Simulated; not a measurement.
**Lu_Zn (−1) in a 54-atom cell of ZnS (F-43m)**

Wanted: the geometry of Lu_Zn at charge −1 in ZnS (F-43m), and the states that it brings. We take a cell of 54 host atoms with 1 Zn taken out and 1 Lu put in.

Calculated with an electronic-structure code; plane-wave PAW DFT, r2SCAN; relaxation and single points of a defect supercell at fixed charge in a uniform background.

**1. The starting structure**

The cell holds 54 atoms: 26 Zn, 27 S and 1 Lu. Cell: a = 11.435 Å, b = 11.435 Å, c = 11.435 Å, α = 60.0°, β = 60.0°, γ = 60.0°. It derives from ZnS (space group F-43m). Nearest the centre at fractional (0.667, 0.333, 0.667): Lu47 at 0.00 Å, S22 at 2.33 Å, S40 at 2.33 Å, S24 at 2.33 Å, S28 at 2.33 Å, Zn43 at 3.81 Å, Zn35 at 3.81 Å, Zn11 at 3.81 Å. The cell carries charge −1.

Screening for the image-charge correction: ε∞ = 6.09, ε0 = 9.21, computed on the host (DFPT, PBEsol, on the r2SCAN cell), and a cell off the functional's own equilibrium shifts the ionic part.

The cell's shortest repeat is 11.4 Å.

**2. Relaxation, r2SCAN**

Random displacements of about 0.05 Å break the site symmetry at the start, so that the relaxation can reach a distorted minimum if there is one. Forces are taken at one point at (¼, ¼, ¼). The cell holds 1 electron more than the neutral one, with a uniform background that keeps it neutral on the whole.

qm1.relax/input.yaml

```yaml
crystal:
  lattice:
    - [0.0, 8.08548368, 8.08548368]
    - [8.08548368, 0.0, 8.08548368]
    - [8.08548368, 8.08548368, 0.0]
  atoms:
    - { symbol: Zn, position: [0.0, 0.0, 0.0] }
    - { symbol: S, position: [0.25, 0.25, 0.25] }
    - { symbol: Zn, position: [0.0, 0.0, 0.33333333] }
    - { symbol: S, position: [0.25, 0.25, 0.58333333] }
    - { symbol: Zn, position: [0.0, 0.0, 0.66666667] }
    - { symbol: S, position: [0.25, 0.25, 0.91666667] }
    - { symbol: Zn, position: [0.0, 0.33333333, 0.0] }
    - { symbol: S, position: [0.25, 0.58333333, 0.25] }
    - { symbol: Zn, position: [0.0, 0.33333333, 0.33333333] }
    - { symbol: S, position: [0.25, 0.58333333, 0.58333333] }
    - { symbol: Zn, position: [0.0, 0.33333333, 0.66666667] }
    - { symbol: S, position: [0.25, 0.58333333, 0.91666667] }
    - { symbol: Zn, position: [0.0, 0.66666667, 0.0] }
    - { symbol: S, position: [0.25, 0.91666667, 0.25] }
    - { symbol: Zn, position: [0.0, 0.66666667, 0.33333333] }
    - { symbol: S, position: [0.25, 0.91666667, 0.58333333] }
    - { symbol: Zn, position: [0.0, 0.66666667, 0.66666667] }
    - { symbol: S, position: [0.25, 0.91666667, 0.91666667] }
    - { symbol: Zn, position: [0.33333333, 0.0, 0.0] }
    - { symbol: S, position: [0.58333333, 0.25, 0.25] }
    - { symbol: Zn, position: [0.33333333, 0.0, 0.33333333] }
    - { symbol: S, position: [0.58333333, 0.25, 0.58333333] }
    - { symbol: Zn, position: [0.33333333, 0.0, 0.66666667] }
    - { symbol: S, position: [0.58333333, 0.25, 0.91666667] }
    - { symbol: Zn, position: [0.33333333, 0.33333333, 0.0] }
    - { symbol: S, position: [0.58333333, 0.58333333, 0.25] }
    - { symbol: Zn, position: [0.33333333, 0.33333333, 0.33333333] }
    - { symbol: S, position: [0.58333333, 0.58333333, 0.58333333] }
    - { symbol: Zn, position: [0.33333333, 0.33333333, 0.66666667] }
    - { symbol: S, position: [0.58333333, 0.58333333, 0.91666667] }
    - { symbol: Zn, position: [0.33333333, 0.66666667, 0.0] }
    - { symbol: S, position: [0.58333333, 0.91666667, 0.25] }
    - { symbol: Zn, position: [0.33333333, 0.66666667, 0.33333333] }
    - { symbol: S, position: [0.58333333, 0.91666667, 0.58333333] }
    - { symbol: Zn, position: [0.33333333, 0.66666667, 0.66666667] }
    - { symbol: S, position: [0.58333333, 0.91666667, 0.91666667] }
    - { symbol: Zn, position: [0.66666667, 0.0, 0.0] }
    - { symbol: S, position: [0.91666667, 0.25, 0.25] }
    - { symbol: Zn, position: [0.66666667, 0.0, 0.33333333] }
    - { symbol: S, position: [0.91666667, 0.25, 0.58333333] }
    - { symbol: Zn, position: [0.66666667, 0.0, 0.66666667] }
    - { symbol: S, position: [0.91666667, 0.25, 0.91666667] }
    - { symbol: Zn, position: [0.66666667, 0.33333333, 0.0] }
    - { symbol: S, position: [0.91666667, 0.58333333, 0.25] }
    - { symbol: Zn, position: [0.66666667, 0.33333333, 0.33333333] }
    - { symbol: S, position: [0.91666667, 0.58333333, 0.58333333] }
    - { symbol: Lu, position: [0.66666667, 0.33333333, 0.66666667] }
    - { symbol: S, position: [0.91666667, 0.58333333, 0.91666667] }
    - { symbol: Zn, position: [0.66666667, 0.66666667, 0.0] }
    - { symbol: S, position: [0.91666667, 0.91666667, 0.25] }
    - { symbol: Zn, position: [0.66666667, 0.66666667, 0.33333333] }
    - { symbol: S, position: [0.91666667, 0.91666667, 0.58333333] }
    - { symbol: Zn, position: [0.66666667, 0.66666667, 0.66666667] }
    - { symbol: S, position: [0.91666667, 0.91666667, 0.91666667] }
  host:
    repeats: [3, 3, 3]
    atoms:
      - { symbol: Zn, position: [0.0, 0.0, 0.0] }
      - { symbol: S, position: [0.75, 0.75, 0.75] }
total_charge: -1
basis:
  ecutwfc: 500
  xc_grid: 2
hamiltonian:
  xc: r2scan
  pseudopotentials: { kind: paw, paw: { folder: soft_1 } }
kpoints:
  mp_grid: { grid: [1, 1, 1], shift: [0.25, 0.25, 0.25] }
scf:
  occupations: { method: fixed }
  max_iter: 60
output:
  forces: true
  charged_corrections:
    epsilon: 6.09
    static_epsilon: 9.21
    defect_position: [0.666667, 0.333333, 0.666667]
relax:
  f_tol: 0.02
  max_steps: 80
  random_displacement: { amplitude: 0.05, seed: 9297 }
checkpoint:
  write: "../qm1.relax.run"
  compress: false
  write_wavefunctions: true
  write_every: 100000
```

On the command line:

```
$ dft run input.yaml --threads 4 --pin off --max-ram 15073MiB --backend cpu --events-out ev --progress --plain --runs-dir out
```

Numbers of over 12 decimals in the logs are rounded to 6 here.

Output:

```text
[... repeated set-up lines and file paths are left out, and long positions are rounded to six places ...]
Engine: dft, aarch64-unknown-linux-gnu
Pseudopotentials: kind: paw
Pseudopotential: Zn, paw, valence charge 12, recommended cutoff 500 eV (meta_gga), soft_1/Zn.paw
Pseudopotential: S, paw, valence charge 6, recommended cutoff 500 eV (meta_gga), soft_1/S.paw
Pseudopotential: Lu, paw, valence charge 25, recommended cutoff 500 eV (meta_gga), soft_1/Lu.paw
Functional definition: r2SCAN
  parameter k0 = 0.174
  parameter k1 = 0.065
  parameter a1 = 4.9479
  exchange = r2scan_x(k0 = k0, k1 = k1, a1 = a1)
  correlation = r2scan_c
Crystal: 54 atoms, lattice volume = 1057.178 Å³
Basis set: ecut = 500 eV, 26813 PW (Γ), exchange–correlation on 180×180×180 points (8 copies of the dense FFT grid, shifted against one another)
Bands: 304, of which v1, the nominal top of the filled ones, is band 250 counted from 1 (249 counted from 0)
Symmetry: 1 space group operations
k-points: 1
Non-local potential: Zn, projectors of the file, l = 0: 2, l = 1: 2, l = 2: 3, l = 3: 1
Non-local potential: S, projectors of the file, l = 0: 2, l = 1: 2, l = 2: 1
Non-local potential: Lu, projectors of the file, l = 0: 3, l = 1: 2, l = 2: 2, l = 3: 3
PAW form: soft (Blöchl's): semilocal exchange-correlation on the pseudo side does not see the compensation charge
PAW frozen core: Zn, regenerated for the run's functional (the file was generated under x = pbe(κ = 0.804, μ = 0.219515), c = pbe(β = 0.066725))
PAW frozen core: S, regenerated for the run's functional (the file was generated under x = pbe(κ = 0.804, μ = 0.219515), c = pbe(β = 0.066725))
PAW frozen core: Lu, regenerated for the run's functional (the file was generated under x = pbe(κ = 0.804, μ = 0.219515), c = pbe(β = 0.066725))
PAW one-centre angular grid: Zn, 590 points (default); XC on 160 Gauss nodes
PAW one-centre angular grid: S, 302 points (default); XC on 160 Gauss nodes
PAW one-centre angular grid: Lu, 974 points (default); XC on 160 Gauss nodes
Initial density: superposition of atomic densities (chi_scale 0.1, normalization cell, long waves kept (reshape's long-wave potential 0.18 eV rms))
Initial wavefunctions: pseudopotential atomic-orbital guess
Functional: x = r2scan, c = r2scan; τ floored in thin density (d = 2e-4 eV/Å³)
SCF iter   1: F=—  HF=-125718.205755 eV  |F-HF|=—  |Δ(HF+E_count)|=         —  Δρ=5.40e-2  dr2=6.50e1  dr2_τ=1.81e0  ethr=3.10e-3  ⟨swp⟩=6.0  Hψ=1084  notcnv=0  defer=51
preconditioner: auto → Resta (q_TF=auto, 2.408 Å⁻¹)  ε∞=5.9  [insulator: Δε(μ)=0.027 eV  Ē_g=11.439 eV  n_scr=258 (ndim 8)  ℏωp=25.3 eV  f_vac=0.000  ε∞_Penn≈5.9]
SCF iter   2: F=—  HF=-125709.547207 eV  |F-HF|=—  |Δ(HF+E_count)|=    8.66e0  Δρ=2.09e-2  dr2=3.90e0  dr2_τ=8.81e-1  ethr=3.10e-3  ⟨swp⟩=4.0  Hψ=642  notcnv=0  defer=52
SCF iter   3: F=—  HF=-125709.394759 eV  |F-HF|=—  |Δ(HF+E_count)|=   1.52e-1  Δρ=1.48e-2  dr2=1.76e0  dr2_τ=4.46e-2  ethr=7.80e-4  ⟨swp⟩=6.0  Hψ=931  notcnv=0  defer=52
SCF iter   4: F=—  HF=-125708.928904 eV  |F-HF|=—  |Δ(HF+E_count)|=   4.66e-1  Δρ=7.72e-3  dr2=5.16e-1  dr2_τ=2.41e-2  ethr=3.51e-4  ⟨swp⟩=3.0  Hψ=657  notcnv=0  defer=52
SCF iter   5: F=—  HF=-125709.015077 eV  |F-HF|=—  |Δ(HF+E_count)|=   8.62e-2  Δρ=2.61e-3  dr2=5.12e-2  dr2_τ=1.22e-3  ethr=1.03e-4  ⟨swp⟩=2.0  Hψ=586  notcnv=0  defer=52
SCF iter   6: F=—  HF=-125709.022923 eV  |F-HF|=—  |Δ(HF+E_count)|=   7.85e-3  Δρ=1.17e-3  dr2=1.20e-2  dr2_τ=4.88e-4  ethr=1.02e-5  ⟨swp⟩=3.0  Hψ=510  notcnv=0  defer=52
SCF iter   7: F=—  HF=-125709.017970 eV  |F-HF|=—  |Δ(HF+E_count)|=   4.95e-3  Δρ=3.70e-4  dr2=9.19e-4  dr2_τ=3.26e-5  ethr=2.40e-6  ⟨swp⟩=3.0  Hψ=511  notcnv=0  defer=52
SCF iter   8: F=—  HF=-125709.019122 eV  |F-HF|=—  |Δ(HF+E_count)|=   1.15e-3  Δρ=1.20e-4  dr2=1.89e-4  dr2_τ=9.79e-6  ethr=1.84e-7  ⟨swp⟩=3.0  Hψ=550  notcnv=0  defer=52
SCF iter   9: F=—  HF=-125709.019166 eV  |F-HF|=—  |Δ(HF+E_count)|=   4.41e-5  Δρ=6.71e-5  dr2=4.10e-5  dr2_τ=1.15e-6  ethr=3.78e-8  ⟨swp⟩=3.0  Hψ=508  notcnv=0  defer=52
SCF iter  10: F=—  HF=-125709.019171 eV  |F-HF|=—  |Δ(HF+E_count)|=   5.60e-6  Δρ=4.04e-5  dr2=1.09e-5  dr2_τ=3.77e-7  ethr=2.00e-9  ⟨swp⟩=6.0  Hψ=1309  notcnv=0
SCF iter  11: F=-125709.019168 eV  HF=-125709.019168 eV  |F-HF|=3.69e-7  |Δ(HF+E_count)|=   2.88e-6  Δρ=1.13e-5  dr2=9.78e-7  dr2_τ=2.57e-8  ethr=2.00e-9  ⟨swp⟩=5.0  Hψ=1144  notcnv=0
SCF 1 converged in 11 iterations: F = -125709.019168 eV  dr2 = 9.78e-7
  greatest PAW one-centre occupation: 0.998 electrons in one spin orbital (limit 2), on the Lu atom at site 46 (counted from 0), in its partial waves of l = 0
relax step   1: F+E_penalty+E_count = -125709.01916805 eV  Δ(F+E_penalty+E_count) = +0.000e0 eV  max|allowed force component| = 1.825e0 eV/Å  Δτ_max = 0.0000 Å  (11 SCF iters, dr2 threshold 1.00e-5 eV, accepted)
[... the SCF cycles and remarks between the steps are left out from here to the last step ...]
relax step   2: F+E_penalty+E_count = -125710.27173150 eV  Δ(F+E_penalty+E_count) = -1.253e0 eV  max|allowed force component| = 3.955e-1 eV/Å  Δτ_max = 0.1801 Å  (7 SCF iters, dr2 threshold 1.00e-4 eV, accepted)
relax step   3: F+E_penalty+E_count = -125710.36942419 eV  Δ(F+E_penalty+E_count) = -9.769e-2 eV  max|allowed force component| = 7.270e-1 eV/Å  Δτ_max = 0.1027 Å  (8 SCF iters, dr2 threshold 9.78e-6 eV, accepted)
relax step   4: F+E_penalty+E_count = -125710.43151314 eV  Δ(F+E_penalty+E_count) = -6.209e-2 eV  max|allowed force component| = 8.909e-2 eV/Å  Δτ_max = 0.0460 Å  (6 SCF iters, dr2 threshold 3.30e-5 eV, accepted)
relax step   5: F+E_penalty+E_count = -125710.44119873 eV  Δ(F+E_penalty+E_count) = -9.686e-3 eV  max|allowed force component| = 2.987e-2 eV/Å  Δτ_max = 0.0779 Å  (9 SCF iters, dr2 threshold 4.96e-7 eV, accepted)
relax step   6: F+E_penalty+E_count = -125710.44070253 eV  Δ(F+E_penalty+E_count) = +4.962e-4 eV  max|allowed force component| = 3.252e-2 eV/Å  Δτ_max = 0.0190 Å  (8 SCF iters, rejected (line search))
SCF iter   1: F=—  HF=-125710.435269 eV  |F-HF|=—  |Δ(HF+E_count)|=         —  Δρ=5.05e-4  dr2=2.18e-3  dr2_τ=1.18e-2  ethr=4.33e-6  ⟨swp⟩=7.0  Hψ=726  notcnv=0  defer=52
SCF iter   2: F=—  HF=-125710.441507 eV  |F-HF|=—  |Δ(HF+E_count)|=   6.24e-3  Δρ=2.37e-4  dr2=3.46e-4  dr2_τ=1.63e-5  ethr=4.35e-7  ⟨swp⟩=3.0  Hψ=588  notcnv=0  defer=52
SCF iter   3: F=—  HF=-125710.441493 eV  |F-HF|=—  |Δ(HF+E_count)|=   1.41e-5  Δρ=8.95e-5  dr2=3.44e-5  dr2_τ=1.87e-6  ethr=6.92e-8  ⟨swp⟩=3.0  Hψ=511  notcnv=0  defer=51
SCF iter   4: F=—  HF=-125710.442207 eV  |F-HF|=—  |Δ(HF+E_count)|=   7.14e-4  Δρ=3.08e-5  dr2=7.42e-6  dr2_τ=3.06e-7  ethr=6.89e-9  ⟨swp⟩=3.0  Hψ=512  notcnv=0  defer=49
SCF iter   5: F=—  HF=-125710.442207 eV  |F-HF|=—  |Δ(HF+E_count)|=   3.88e-7  Δρ=2.13e-5  dr2=3.08e-6  dr2_τ=7.26e-8  ethr=1.48e-9  ⟨swp⟩=2.0  Hψ=507  notcnv=0  defer=49
SCF iter   6: F=—  HF=-125710.442206 eV  |F-HF|=—  |Δ(HF+E_count)|=   1.08e-6  Δρ=7.82e-6  dr2=7.20e-7  dr2_τ=1.36e-8  ethr=6.16e-10  ⟨swp⟩=2.0  Hψ=506  notcnv=0  defer=49
SCF iter   7: F=-125710.442206 eV  HF=-125710.442206 eV  |F-HF|=8.00e-8  |Δ(HF+E_count)|=   1.10e-7  Δρ=2.14e-6  dr2=3.60e-8  dr2_τ=3.93e-9  ethr=2.00e-11  ⟨swp⟩=4.0  Hψ=1406  notcnv=0
SCF 7 converged in 7 iterations: F = -125710.442206 eV  dr2 = 3.60e-8
relax step   7: F+E_penalty+E_count = -125710.44220638 eV  Δ(F+E_penalty+E_count) = -1.008e-3 eV  max|allowed force component| = 7.031e-3 eV/Å  Δτ_max = 0.0095 Å  (7 SCF iters, accepted)
NSCF: frozen V_eff on 1 k-points
the band table was solved once a step of the walk had ended and its energy, with any forces and stress, was formed, with the checks that follow a solve (1354 applications of the Hamiltonian). They found nothing against the state; [...]
iter 1 solved again at ethr=7.18e-12 eV; its pass at ethr=3.10e-3 eV (dr2=3.59e-8 eV) is discarded
SCF iter   1: F=—  HF=-125710.442206 eV  |F-HF|=—  |Δ(HF+E_count)|=         —  Δρ=2.14e-6  dr2=3.61e-8  dr2_τ=3.93e-9  ethr=7.18e-12  ⟨swp⟩=2.0  Hψ=849  notcnv=0
SCF iter   2: F=-125710.442206 eV  HF=-125710.442206 eV  |F-HF|=3.32e-8  |Δ(HF+E_count)|=   3.25e-9  Δρ=1.34e-6  dr2=1.41e-8  dr2_τ=1.78e-9  ethr=7.18e-12  ⟨swp⟩=6.0  Hψ=1266  notcnv=0
SCF 8 converged in 2 iterations: F = -125710.442206 eV  dr2 = 1.41e-8
NSCF: frozen V_eff on 1 k-points
the band table was solved once a step of the walk had ended and its energy, with any forces and stress, was formed, with the checks that follow a solve (996 applications of the Hamiltonian). They found nothing against the state; [...]
SCF converged after 2 iterations
Free energy (F): -125710.442206 eV
Harris-Foulkes:  -125710.442206 eV  (|F-HF|=3.32e-8)
Internal energy: -125710.442206 eV  (E = F + TS)
E sigma→0 (E₀):  -125710.442206 eV
Fermi energy:    9.001588 eV
--- Per-component energies (eV) ---
  E_band       = -86.608554
  E_kinetic    = 7110.594916
  E_local      = -67182.607779  (includes V_loc(G=0)·N_el)
  E_nonlocal   = 23094.546310
  E_hartree    = 26037.053498
  E_xc         = -4310.315216
  E_vxc        = -4053.472166  (∫ρ·V_xc dr)
  E_paw        = -73912.229243  (= ΣΔE_a)
  E_vpaw       = -11329.151312  (= ΣTr[D̂ρ^β])
  E_aug_tail   = 0.001813  (compensation charges beyond the density's cutoff)
  E_vtau       = 199.383072  (kinetic-family band-sum trace: ∫τ·v_τ [+ j·A + Jᵃ·Aᵃ] dr)
  E_ewald      = -36540.447871
  E_core_change = -7.038635  (= ΣΔE_core)
  E_smearing   = -0.000000  (= −TS)
  E_closure    = 0.000000  (closes the sum)
  E_deformation_potential = -12.251327  (in the stress; not in F)
  Σ components = -125710.442206   (vs F -125710.442206, Δ=0.00e0)
--- Forces (eV/Å), atoms counted from 1 ---
  atom   1  Zn     0.00096844     0.00009083     0.00052498
  atom   2  S      0.00222003     0.00087822    -0.00101648
  [... 8 atoms left out ...]
  atom  11  Zn    -0.00077143     0.00508937     0.00388026
  [... 10 atoms left out ...]
  atom  22  S      0.00418335     0.00537298     0.00396633
  [... 1 atom left out ...]
  atom  24  S     -0.00144612    -0.00056047     0.00131891
  atom  25  Zn    -0.00283712    -0.00167975     0.00091091
  [... 2 atoms left out ...]
  atom  28  S      0.00133988    -0.00208011     0.00196947
  [... 6 atoms left out ...]
  atom  35  Zn    -0.00149167    -0.00231990     0.00078894
  [... 4 atoms left out ...]
  atom  40  S     -0.00091164     0.00059104     0.00080280
  [... 2 atoms left out ...]
  atom  43  Zn     0.00189579     0.00458163    -0.00089963
  [... 3 atoms left out ...]
  atom  47  Lu     0.00326118    -0.00700030     0.00313214
  [... 5 atoms left out ...]
  atom  53  Zn     0.00433464    -0.00177210     0.00443337
  [... 1 atom left out ...]
  max |Σ_I F_I| component: 9.55e-4 eV/Å
--- Charged-cell corrections in eV (Makov–Payne, q = -1.000 e, ε = 9.210) ---
  F (periodic)     = -125710.442206  (uncorrected; the corrections below are reported, never added to it)
  E_corr1          = +0.221642  (monopole, q²α_M/2εL)
  F Makov-Payne    = -125710.220564  (F + E_corr1; no measured alignment; for a localised charge, not one spread in a band: unchecked)
  no potential alignment in this run, which stands beside a crystal: run the host's input off dft write-host-input, and read the two finished runs by dft place-levels (neither reads a slab, a wire or a sheet, whose cell leaves a vacuum)
--- Band table (eV) ---
  k-point 0: bands = ["-51.1123", "-21.2272", "-21.2174", "-21.2156", [... 296 left out ...] "12.9645", "12.9838", "13.0974", "13.1017"]
--- Relaxed structure (7 steps of the walk, 6 accepted, 0 SCFs on fresh bases) ---
  F+E_penalty+E_count = -125710.44220638 eV   max|allowed force component| = 7.031e-3 eV/Å
  atoms:
    - { symbol: Zn, position: [0.000301, -0.001202, 0.000764] }
    - { symbol: S, position: [0.250402, 0.249179, 0.251052] }
    [... 8 atoms left out ...]
    - { symbol: Zn, position: [0.004382, 0.334845, 0.668641] }
    [... 10 atoms left out ...]
    - { symbol: S, position: [0.577043, 0.243440, 0.577588] }
    [... 1 atom left out ...]
    - { symbol: S, position: [0.576443, 0.243028, 0.936863] }
    - { symbol: Zn, position: [0.324736, 0.335046, 0.003782] }
    [... 2 atoms left out ...]
    - { symbol: S, position: [0.577302, 0.600486, 0.577879] }
    [... 6 atoms left out ...]
    - { symbol: Zn, position: [0.325374, 0.669134, 0.669170] }
    [... 4 atoms left out ...]
    - { symbol: S, position: [0.935868, 0.243168, 0.577114] }
    [... 2 atoms left out ...]
    - { symbol: Zn, position: [0.668193, 0.334820, 0.005020] }
    [... 3 atoms left out ...]
    - { symbol: Lu, position: [0.666950, 0.331252, 0.667984] }
    [... 5 atoms left out ...]
    - { symbol: Zn, position: [0.668345, 0.670415, 0.668803] }
    [... 1 atom left out ...]
```

The job ended after 3.9 min (4 threads of Arm Neoverse V2, shared host; peak memory 3 GiB; 15 min of CPU time).

The steps of the relaxation:

```
step  energy less that of the first step (eV)  largest force component (eV/Å)
   1                                   0.0000                          1.8246
   2                                  -1.2526                          0.3955
   3                                  -1.3503                          0.7270
   4                                  -1.4123                          0.0891
   5                                  -1.4220                          0.0299
   6                                  -1.4215                          0.0325
   7                                  -1.4230                          0.0070
```

Relaxation step 6 was tried and not accepted.

The atoms that moved most (Å, from the sites as typed, ahead of the random displacement, the mean shift of all atoms taken out):

```
atom      dx      dy      dz  length
 S24   0.108   0.106  -0.107   0.185
 S40  -0.105   0.103   0.105   0.181
 S22  -0.099  -0.099  -0.099   0.171
 S28   0.095  -0.095   0.095   0.165
Zn43   0.053   0.051   0.030   0.080
Zn25   0.045  -0.041  -0.050   0.079
 Zn9  -0.049  -0.041   0.044   0.078
Zn11   0.029   0.050   0.053   0.078
```

The largest force component ends at 0.0070 eV/Å, within the tolerance of 0.02 eV/Å. The energy fell by 1.42 eV, counted from the randomly displaced start.

Neighbours of Lu47 at the end:

```
atom  distance (Å)
 S22         2.503
 S24         2.510
 S40         2.511
 S28         2.514
Zn41         3.861
Zn37         3.865
 Zn5         3.867
Zn29         3.874
Zn45         3.876
Zn25         3.877
 Zn9         3.881
Zn43         3.882
Zn11         3.883
Zn35         3.885
Zn51         3.887
Zn53         3.891
```

(Part 1 of 2 ends here.)

[Logs are printed without paths, hosts, clocks, repeated set-up lines and the standing remarks that a program may print on its own settings, such as how far it seeks lower states.]

[Hosts, paths, dates, database ids (printed as entryN), source tags and the programs' standing remarks are cut or masked in the printed files.]

[A defect's name tells the site on which it was built; relaxed atoms can leave that site.]

[For some hosts the program warned that the k-mesh of the response run may be too coarse for force constants and the static dielectric constant; such warnings are not shown here.]
